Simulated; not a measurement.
# The substitutional impurity Si_Li in LiF (Fm-3m) at charge +1

Wanted: the geometry of Si_Li at charge +1 in LiF (Fm-3m), and the states that it brings. We take a cell of 54 host atoms with 1 Li taken out and 1 Si put in.

Calculated with an electronic-structure code; plane-wave PAW DFT, PBEsol; relaxation and single points of a defect supercell at fixed charge in a uniform background.

## 1. Set-up

The cell holds 54 atoms: 26 Li, 27 F and 1 Si. Its edges and angles: a = 8.499 Å, b = 8.499 Å, c = 8.499 Å, α = 60.0°, β = 60.0°, γ = 60.0°. It derives from LiF (space group Fm-3m). Nearest the centre at fractional (0.667, 0.667, 0.333): Si51 at 0.00 Å, F28 at 2.00 Å, F34 at 2.00 Å, F32 at 2.00 Å, F44 at 2.00 Å, F46 at 2.00 Å, F50 at 2.00 Å, Li13 at 2.83 Å. The cell carries charge +1.

The host's dielectric constants go in as inputs: 2.09 for the electrons alone, 9.46 with the ions, from a response run on this crystal (DFPT, PBEsol) at that run's own cell.

The cell's shortest repeat is 8.5 Å.

## 2. Relaxing the atoms, PBEsol

Each atom starts 0.05 Å or so off its site in a random direction: a symmetric start keeps its symmetry, and would miss off-centre moves and Jahn–Teller distortions. Forces are taken at one point at (¼, ¼, ¼). The cell holds 1 electron fewer than the neutral one, with a uniform background that keeps it neutral on the whole.

Input file qp1.relax/input.yaml:

```yaml
crystal:
  lattice:
    - [0.0, 6.00988155, 6.00988155]
    - [6.00988155, 0.0, 6.00988155]
    - [6.00988155, 6.00988155, 0.0]
  atoms:
    - { symbol: Li, position: [0.0, 0.0, 0.0] }
    - { symbol: F, position: [0.16666667, 0.16666667, 0.16666667] }
    - { symbol: Li, position: [0.0, 0.0, 0.33333333] }
    - { symbol: F, position: [0.16666667, 0.16666667, 0.5] }
    - { symbol: Li, position: [0.0, 0.0, 0.66666667] }
    - { symbol: F, position: [0.16666667, 0.16666667, 0.83333333] }
    - { symbol: Li, position: [0.0, 0.33333333, 0.0] }
    - { symbol: F, position: [0.16666667, 0.5, 0.16666667] }
    - { symbol: Li, position: [0.0, 0.33333333, 0.33333333] }
    - { symbol: F, position: [0.16666667, 0.5, 0.5] }
    - { symbol: Li, position: [0.0, 0.33333333, 0.66666667] }
    - { symbol: F, position: [0.16666667, 0.5, 0.83333333] }
    - { symbol: Li, position: [0.0, 0.66666667, 0.0] }
    - { symbol: F, position: [0.16666667, 0.83333333, 0.16666667] }
    - { symbol: Li, position: [0.0, 0.66666667, 0.33333333] }
    - { symbol: F, position: [0.16666667, 0.83333333, 0.5] }
    - { symbol: Li, position: [0.0, 0.66666667, 0.66666667] }
    - { symbol: F, position: [0.16666667, 0.83333333, 0.83333333] }
    - { symbol: Li, position: [0.33333333, 0.0, 0.0] }
    - { symbol: F, position: [0.5, 0.16666667, 0.16666667] }
    - { symbol: Li, position: [0.33333333, 0.0, 0.33333333] }
    - { symbol: F, position: [0.5, 0.16666667, 0.5] }
    - { symbol: Li, position: [0.33333333, 0.0, 0.66666667] }
    - { symbol: F, position: [0.5, 0.16666667, 0.83333333] }
    - { symbol: Li, position: [0.33333333, 0.33333333, 0.0] }
    - { symbol: F, position: [0.5, 0.5, 0.16666667] }
    - { symbol: Li, position: [0.33333333, 0.33333333, 0.33333333] }
    - { symbol: F, position: [0.5, 0.5, 0.5] }
    - { symbol: Li, position: [0.33333333, 0.33333333, 0.66666667] }
    - { symbol: F, position: [0.5, 0.5, 0.83333333] }
    - { symbol: Li, position: [0.33333333, 0.66666667, 0.0] }
    - { symbol: F, position: [0.5, 0.83333333, 0.16666667] }
    - { symbol: Li, position: [0.33333333, 0.66666667, 0.33333333] }
    - { symbol: F, position: [0.5, 0.83333333, 0.5] }
    - { symbol: Li, position: [0.33333333, 0.66666667, 0.66666667] }
    - { symbol: F, position: [0.5, 0.83333333, 0.83333333] }
    - { symbol: Li, position: [0.66666667, 0.0, 0.0] }
    - { symbol: F, position: [0.83333333, 0.16666667, 0.16666667] }
    - { symbol: Li, position: [0.66666667, 0.0, 0.33333333] }
    - { symbol: F, position: [0.83333333, 0.16666667, 0.5] }
    - { symbol: Li, position: [0.66666667, 0.0, 0.66666667] }
    - { symbol: F, position: [0.83333333, 0.16666667, 0.83333333] }
    - { symbol: Li, position: [0.66666667, 0.33333333, 0.0] }
    - { symbol: F, position: [0.83333333, 0.5, 0.16666667] }
    - { symbol: Li, position: [0.66666667, 0.33333333, 0.33333333] }
    - { symbol: F, position: [0.83333333, 0.5, 0.5] }
    - { symbol: Li, position: [0.66666667, 0.33333333, 0.66666667] }
    - { symbol: F, position: [0.83333333, 0.5, 0.83333333] }
    - { symbol: Li, position: [0.66666667, 0.66666667, 0.0] }
    - { symbol: F, position: [0.83333333, 0.83333333, 0.16666667] }
    - { symbol: Si, position: [0.66666667, 0.66666667, 0.33333333] }
    - { symbol: F, position: [0.83333333, 0.83333333, 0.5] }
    - { symbol: Li, position: [0.66666667, 0.66666667, 0.66666667] }
    - { symbol: F, position: [0.83333333, 0.83333333, 0.83333333] }
  host:
    repeats: [3, 3, 3]
    atoms:
      - { symbol: Li, position: [0.0, 0.0, 0.0] }
      - { symbol: F, position: [0.5, 0.5, 0.5] }
total_charge: 1
basis:
  ecutwfc: 420
  xc_grid: 2
hamiltonian:
  xc: pbesol
  pseudopotentials: { kind: paw, paw: { folder: soft_1 }, xc_functional: pbe }
kpoints:
  mp_grid: { grid: [1, 1, 1], shift: [0.25, 0.25, 0.25] }
scf:
  occupations: { method: fixed }
  max_iter: 100
output:
  forces: true
  charged_corrections:
    epsilon: 2.09
    static_epsilon: 9.46
    defect_position: [0.666667, 0.666667, 0.333333]
relax:
  f_tol: 0.02
  max_steps: 80
  random_displacement: { amplitude: 0.05, seed: 1625 }
checkpoint:
  write: "../qp1.relax.run"
  compress: false
  write_wavefunctions: true
  write_every: 100000
```

Run with:

```
$ dft run input.yaml --threads 4 --pin off --max-ram 7536MiB --backend cpu --events-out ev --progress --plain --runs-dir out
```

Numbers of over 12 decimals in the logs are rounded to 6 here.

The program printed:

```text
[... repeated set-up lines and file paths are left out, and long positions are rounded to six places ...]
Engine: dft, x86_64-unknown-linux-gnu
Pseudopotentials: kind: paw
Pseudopotential: Li, paw, valence charge 3, recommended cutoff 420 eV (normal), soft_1/Li.paw
Pseudopotential: F, paw, valence charge 7, recommended cutoff 420 eV (normal), soft_1/F.paw
Pseudopotential: Si, paw, valence charge 4, recommended cutoff 420 eV (normal), soft_1/Si.paw
Functional definition: PBEsol
  exchange = pbesol_x
  correlation = pbesol_c
Crystal: 54 atoms, lattice volume = 434.138 Å³
Basis set: ecut = 420 eV, 8441 PW (Γ), exchange–correlation on 120×120×120 points (8 copies of the dense FFT grid, shifted against one another)
Bands: 189, of which v1, the nominal top of the filled ones, is band 135 counted from 1 (134 counted from 0)
Symmetry: 1 space group operations
k-points: 1
Non-local potential: Li, projectors of the file, l = 0: 3, l = 1: 2, l = 2: 1
Non-local potential: F, projectors of the file, l = 0: 2, l = 1: 2, l = 2: 1
Non-local potential: Si, projectors of the file, l = 0: 2, l = 1: 2, l = 2: 1
PAW form: soft (Blöchl's): semilocal exchange-correlation on the pseudo side does not see the compensation charge
PAW frozen core: F, regenerated for the run's functional, and the local potential with it (the file was generated under x = pbe(κ = 0.804, μ = 0.219515), c = pbe(β = 0.066725))
PAW frozen core: Si, regenerated for the run's functional, and the local potential with it (the file was generated under x = pbe(κ = 0.804, μ = 0.219515), c = pbe(β = 0.066725))
PAW one-centre angular grid: Li, 110 points (default); XC on 64 Gauss nodes
PAW one-centre angular grid: F, 110 points (default); XC on 64 Gauss nodes
PAW one-centre angular grid: Si, 110 points (default); XC on 64 Gauss nodes
Initial density: superposition of atomic densities (chi_scale 0.1, normalization cell, long waves kept (reshape's long-wave potential 0.05 eV rms))
Initial wavefunctions: pseudopotential atomic-orbital guess
Functional: x = pbesol(κ = 0.804, μ = 0.123457), c = pbesol(β = 0.046)
SCF iter   1: F=—  HF=-27592.530044 eV  |F-HF|=—  |Δ(HF+E_count)|=         —  Δρ=6.05e-2  dr2=1.07e1  ethr=3.10e-3  ⟨swp⟩=5.0  Hψ=575  notcnv=0  defer=46
preconditioner: auto → Resta (q_TF=auto, 2.521 Å⁻¹)  ε∞=3.3  [insulator: Δε(μ)=2.603 eV  Ē_g=15.080 eV  n_scr=112 (ndim 8)  ℏωp=22.8 eV  f_vac=0.000  ε∞_Penn≈3.3]
SCF iter   2: F=—  HF=-27593.665113 eV  |F-HF|=—  |Δ(HF+E_count)|=    1.14e0  Δρ=3.44e-2  dr2=3.34e0  ethr=3.10e-3  ⟨swp⟩=2.0  Hψ=240  notcnv=0  defer=50
SCF iter   3: F=—  HF=-27594.380815 eV  |F-HF|=—  |Δ(HF+E_count)|=   7.16e-1  Δρ=1.72e-2  dr2=7.42e-1  ethr=1.24e-3  ⟨swp⟩=3.0  Hψ=311  notcnv=0  defer=51
SCF iter   4: F=—  HF=-27594.200143 eV  |F-HF|=—  |Δ(HF+E_count)|=   1.81e-1  Δρ=2.48e-3  dr2=1.98e-2  ethr=2.75e-4  ⟨swp⟩=2.0  Hψ=309  notcnv=0  defer=51
SCF iter   5: F=—  HF=-27594.212971 eV  |F-HF|=—  |Δ(HF+E_count)|=   1.28e-2  Δρ=8.97e-4  dr2=2.63e-3  ethr=7.32e-6  ⟨swp⟩=2.0  Hψ=248  notcnv=0  defer=52
SCF iter   6: F=—  HF=-27594.213474 eV  |F-HF|=—  |Δ(HF+E_count)|=   5.03e-4  Δρ=4.92e-4  dr2=6.18e-4  ethr=9.74e-7  ⟨swp⟩=2.0  Hψ=250  notcnv=0  defer=52
SCF iter   7: F=—  HF=-27594.213360 eV  |F-HF|=—  |Δ(HF+E_count)|=   1.14e-4  Δρ=7.98e-5  dr2=2.66e-5  ethr=2.29e-7  ⟨swp⟩=2.0  Hψ=248  notcnv=0  defer=52
SCF iter   8: F=-27594.213363 eV  HF=-27594.213371 eV  |F-HF|=7.86e-6  |Δ(HF+E_count)|=   1.13e-5  Δρ=5.96e-5  dr2=9.59e-6  ethr=3.70e-9  ⟨swp⟩=4.0  Hψ=543  notcnv=0
SCF 1 converged in 8 iterations: F = -27594.213363 eV  dr2 = 9.59e-6
  greatest PAW one-centre occupation: 1.000 electrons in one spin orbital (limit 2), on the Li atom at site 38 (counted from 0), in its partial waves of l = 0
relax step   1: F+E_penalty+E_count = -27594.21336334 eV  Δ(F+E_penalty+E_count) = +0.000e0 eV  max|allowed force component| = 1.715e0 eV/Å  Δτ_max = 0.0000 Å  (8 SCF iters, dr2 threshold 1.00e-5 eV, accepted)
[... the SCF cycles and remarks between the steps are left out from here to the last step ...]
relax step   2: F+E_penalty+E_count = -27595.10149894 eV  Δ(F+E_penalty+E_count) = -8.881e-1 eV  max|allowed force component| = 9.010e-1 eV/Å  Δτ_max = 0.0690 Å  (5 SCF iters, dr2 threshold 1.00e-4 eV, accepted)
relax step   3: F+E_penalty+E_count = -27595.47786153 eV  Δ(F+E_penalty+E_count) = -3.764e-1 eV  max|allowed force component| = 1.711e-1 eV/Å  Δτ_max = 0.1024 Å  (6 SCF iters, dr2 threshold 5.07e-5 eV, accepted)
relax step   4: F+E_penalty+E_count = -27595.48937713 eV  Δ(F+E_penalty+E_count) = -1.152e-2 eV  max|allowed force component| = 3.064e-2 eV/Å  Δτ_max = 0.0132 Å  (5 SCF iters, dr2 threshold 1.83e-6 eV, accepted)
relax step   5: F+E_penalty+E_count = -27595.49017691 eV  Δ(F+E_penalty+E_count) = -7.998e-4 eV  max|allowed force component| = 3.224e-2 eV/Å  Δτ_max = 0.0065 Å  (6 SCF iters, accepted)
relax step   6: F+E_penalty+E_count = -27595.47680086 eV  Δ(F+E_penalty+E_count) = +1.338e-2 eV  max|allowed force component| = 3.132e-1 eV/Å  Δτ_max = 0.1969 Å  (9 SCF iters, rejected (line search))
relax step   7: F+E_penalty+E_count = -27595.50364635 eV  Δ(F+E_penalty+E_count) = -1.347e-2 eV  max|allowed force component| = 9.776e-2 eV/Å  Δτ_max = 0.0965 Å  (9 SCF iters, accepted)
relax step   8: F+E_penalty+E_count = -27595.49936043 eV  Δ(F+E_penalty+E_count) = +4.286e-3 eV  max|allowed force component| = 2.356e-1 eV/Å  Δτ_max = 0.0965 Å  (6 SCF iters, dr2 threshold 9.56e-6 eV, rejected (line search))
relax step   9: F+E_penalty+E_count = -27595.52267680 eV  Δ(F+E_penalty+E_count) = -1.903e-2 eV  max|allowed force component| = 8.569e-2 eV/Å  Δτ_max = 0.0483 Å  (8 SCF iters, accepted)
relax step  10: F+E_penalty+E_count = -27595.53799002 eV  Δ(F+E_penalty+E_count) = -1.531e-2 eV  max|allowed force component| = 2.858e-2 eV/Å  Δτ_max = 0.0500 Å  (6 SCF iters, dr2 threshold 5.64e-6 eV, accepted)
SCF iter   1: F=—  HF=-27595.552709 eV  |F-HF|=—  |Δ(HF+E_count)|=         —  Δρ=3.53e-3  dr2=5.92e-2  ethr=2.40e-4  ⟨swp⟩=5.0  Hψ=396  notcnv=0  defer=52
SCF iter   2: F=—  HF=-27595.542705 eV  |F-HF|=—  |Δ(HF+E_count)|=   1.00e-2  Δρ=1.80e-3  dr2=8.92e-3  ethr=2.19e-5  ⟨swp⟩=3.0  Hψ=202  notcnv=0  defer=52
SCF iter   3: F=—  HF=-27595.541729 eV  |F-HF|=—  |Δ(HF+E_count)|=   9.77e-4  Δρ=6.49e-4  dr2=1.98e-3  ethr=3.31e-6  ⟨swp⟩=2.0  Hψ=250  notcnv=0  defer=52
SCF iter   4: F=—  HF=-27595.541436 eV  |F-HF|=—  |Δ(HF+E_count)|=   2.93e-4  Δρ=1.89e-4  dr2=1.65e-4  ethr=7.35e-7  ⟨swp⟩=2.0  Hψ=248  notcnv=0  defer=52
SCF iter   5: F=—  HF=-27595.541400 eV  |F-HF|=—  |Δ(HF+E_count)|=   3.59e-5  Δρ=6.79e-5  dr2=1.12e-5  ethr=6.11e-8  ⟨swp⟩=2.0  Hψ=248  notcnv=0  defer=50
SCF iter   6: F=—  HF=-27595.541702 eV  |F-HF|=—  |Δ(HF+E_count)|=   3.02e-4  Δρ=2.64e-5  dr2=1.61e-6  ethr=4.14e-9  ⟨swp⟩=2.0  Hψ=248  notcnv=0  defer=50
SCF iter   7: F=—  HF=-27595.541703 eV  |F-HF|=—  |Δ(HF+E_count)|=   2.62e-7  Δρ=6.35e-6  dr2=1.11e-7  ethr=5.98e-10  ⟨swp⟩=2.0  Hψ=248  notcnv=0  defer=50
SCF iter   8: F=-27595.541703 eV  HF=-27595.541703 eV  |F-HF|=2.17e-8  |Δ(HF+E_count)|=   6.66e-8  Δρ=3.60e-6  dr2=3.26e-8  ethr=3.70e-11  ⟨swp⟩=3.0  Hψ=461  notcnv=0
SCF 11 converged in 8 iterations: F = -27595.541703 eV  dr2 = 3.26e-8
relax step  11: F+E_penalty+E_count = -27595.54170263 eV  Δ(F+E_penalty+E_count) = -3.713e-3 eV  max|allowed force component| = 7.676e-3 eV/Å  Δτ_max = 0.0446 Å  (8 SCF iters, accepted)
NSCF: frozen V_eff on 1 k-points
the band table was solved once a step of the walk had ended and its energy, with any forces and stress, was formed, with the checks that follow a solve (905 applications of the Hamiltonian). They found nothing against the state; [...]
SCF converged after 8 iterations
Free energy (F): -27595.541703 eV
Harris-Foulkes:  -27595.541703 eV  (|F-HF|=2.17e-8)
Internal energy: -27595.541703 eV  (E = F + TS)
E sigma→0 (E₀):  -27595.541703 eV
Fermi energy:    5.049688 eV
--- Per-component energies (eV) ---
  E_band       = -2998.964791
  E_kinetic    = 5843.132326
  E_local      = -17438.543812  (includes V_loc(G=0)·N_el)
  E_nonlocal   = 1882.508159
  E_hartree    = 6066.311725
  E_xc         = -2358.995933
  E_vxc        = -3022.782460  (∫ρ·V_xc dr)
  E_paw        = -6437.344031  (= ΣΔE_a)
  E_vpaw       = -2395.931793  (= ΣTr[D̂ρ^β])
  E_aug_tail   = 0.026157  (compensation charges beyond the density's cutoff)
  E_ewald      = -15153.813807
  E_core_change = 1.177513  (= ΣΔE_core)
  E_smearing   = -0.000000  (= −TS)
  E_closure    = 0.000000  (closes the sum)
  E_deformation_potential = 15.984509  (in the stress; not in F)
  Σ components = -27595.541703   (vs F -27595.541703, Δ=0.00e0)
--- Forces (eV/Å), atoms counted from 1 ---
  atom   1  Li    -0.00047767     0.00106004     0.00104453
  atom   2  F      0.00013515    -0.00003670    -0.00057880
  [... 25 atoms left out ...]
  atom  28  F      0.00095653    -0.00095511    -0.00418432
  [... 3 atoms left out ...]
  atom  32  F      0.00333574    -0.00146406     0.00054570
  [... 1 atom left out ...]
  atom  34  F     -0.00165296    -0.00195017     0.00149218
  atom  35  Li    -0.00312031     0.00140220     0.00085977
  [... 8 atoms left out ...]
  atom  44  F      0.00118013    -0.00114162     0.00234811
  [... 1 atom left out ...]
  atom  46  F      0.00332434     0.00173461     0.00128238
  atom  47  Li    -0.00033015    -0.00146840    -0.00248912
  [... 2 atoms left out ...]
  atom  50  F      0.00289558    -0.00379495    -0.00580398
  atom  51  Si    -0.00767594     0.00473847     0.00474447
  [... 1 atom left out ...]
  atom  53  Li     0.00002772     0.00016984     0.00079460
  [... 1 atom left out ...]
  max |Σ_I F_I| component: 2.46e-5 eV/Å
--- Charged-cell corrections in eV (Makov–Payne, q = +1.000 e, ε = 9.460) ---
  F (periodic)     = -27595.541703  (uncorrected; the corrections below are reported, never added to it)
  E_corr1          = +0.290309  (monopole, q²α_M/2εL)
  F Makov-Payne    = -27595.251393  (F + E_corr1; no measured alignment; for a localised charge, not one spread in a band: unchecked)
  no potential alignment in this run, which stands beside a crystal: run the host's input off dft write-host-input, and read the two finished runs by dft place-levels (neither reads a slab, a wire or a sheet, whose cell leaves a vacuum)
--- Band table (eV) ---
  k-point 0: bands = ["-38.8553", "-38.8352", "-38.8283", "-38.8162", [... 181 left out ...] "18.4679", "18.5408", "18.5656", "18.7394"]
--- Relaxed structure (11 steps of the walk, 9 accepted, 0 SCFs on fresh bases) ---
  F+E_penalty+E_count = -27595.54170263 eV   max|allowed force component| = 7.676e-3 eV/Å
  atoms:
    - { symbol: Li, position: [0.002824, 0.004778, -0.003200] }
    - { symbol: F, position: [0.164371, 0.168847, 0.165773] }
    [... 25 atoms left out ...]
    - { symbol: F, position: [0.490246, 0.472642, 0.519422] }
    [... 3 atoms left out ...]
    - { symbol: F, position: [0.488382, 0.853181, 0.139038] }
    [... 1 atom left out ...]
    - { symbol: F, position: [0.488543, 0.852629, 0.520606] }
    - { symbol: Li, position: [0.334199, 0.666624, 0.667557] }
    [... 8 atoms left out ...]
    - { symbol: F, position: [0.843862, 0.503506, 0.171692] }
    [... 1 atom left out ...]
    - { symbol: F, position: [0.843032, 0.503713, 0.482318] }
    - { symbol: Li, position: [0.658677, 0.320205, 0.678947] }
    [... 2 atoms left out ...]
    - { symbol: F, position: [0.845033, 0.815157, 0.170470] }
    - { symbol: Si, position: [0.684373, 0.660888, 0.327791] }
    [... 1 atom left out ...]
    - { symbol: Li, position: [0.657955, 0.676761, 0.678882] }
    [... 1 atom left out ...]
```

The job ended after 55 s (4 threads of Intel Xeon Platinum 8375C at 2.90GHz (Ice Lake), shared host; peak memory 0.87 GiB).

Relaxation path:

```tsv
step	energy less that of the first step (eV)	largest force component (eV/Å)
1	0.0000	1.7152
2	-0.8881	0.9010
3	-1.2645	0.1711
4	-1.2760	0.0306
5	-1.2768	0.0322
6	-1.2634	0.3132
7	-1.2903	0.0978
8	-1.2860	0.2356
9	-1.3093	0.0857
10	-1.3246	0.0286
11	-1.3283	0.0077
```

Relaxation steps 6, 8 were tried and not accepted.

The atoms that moved most (Å, from the sites as typed, ahead of the random displacement, the mean shift of all atoms taken out):

```tsv
atom	dx	dy	dz	length
F32	-0.048	-0.242	0.046	0.251
F34	0.239	0.049	0.044	0.247
F28	-0.049	0.052	-0.226	0.237
Li9	-0.131	0.130	0.009	0.185
Li15	-0.010	0.128	0.130	0.183
Li13	-0.128	0.011	0.129	0.182
Li49	-0.015	-0.133	0.005	0.134
Li53	0.133	0.015	0.005	0.134
```

The largest force component ends at 0.0077 eV/Å, within the tolerance of 0.02 eV/Å. The energy fell by 1.33 eV, counted from the randomly displaced start.

Neighbours of Si51 at the end:

```tsv
atom	distance (Å)
F46	1.882
F44	1.884
F50	1.893
F28	2.298
F34	2.311
F32	2.312
Li13	2.918
Li15	2.921
Li9	2.922
Li21	2.927
Li33	2.927
Li35	2.933
Li37	2.941
Li39	2.941
Li49	2.943
Li45	2.944
```

(Part 1 of 2 ends here.)

[Logs are printed without paths, hosts, clocks, repeated set-up lines and the standing remarks that a program may print on its own settings, such as how far it seeks lower states.]

[Hosts, paths, dates, database ids (printed as entryN), source tags and the programs' standing remarks are cut or masked in the printed files.]

[A defect's name tells the site on which it was built; relaxed atoms can leave that site.]

[For some hosts the program warned that the k-mesh of the response run may be too coarse for force constants and the static dielectric constant; such warnings are not shown here.]
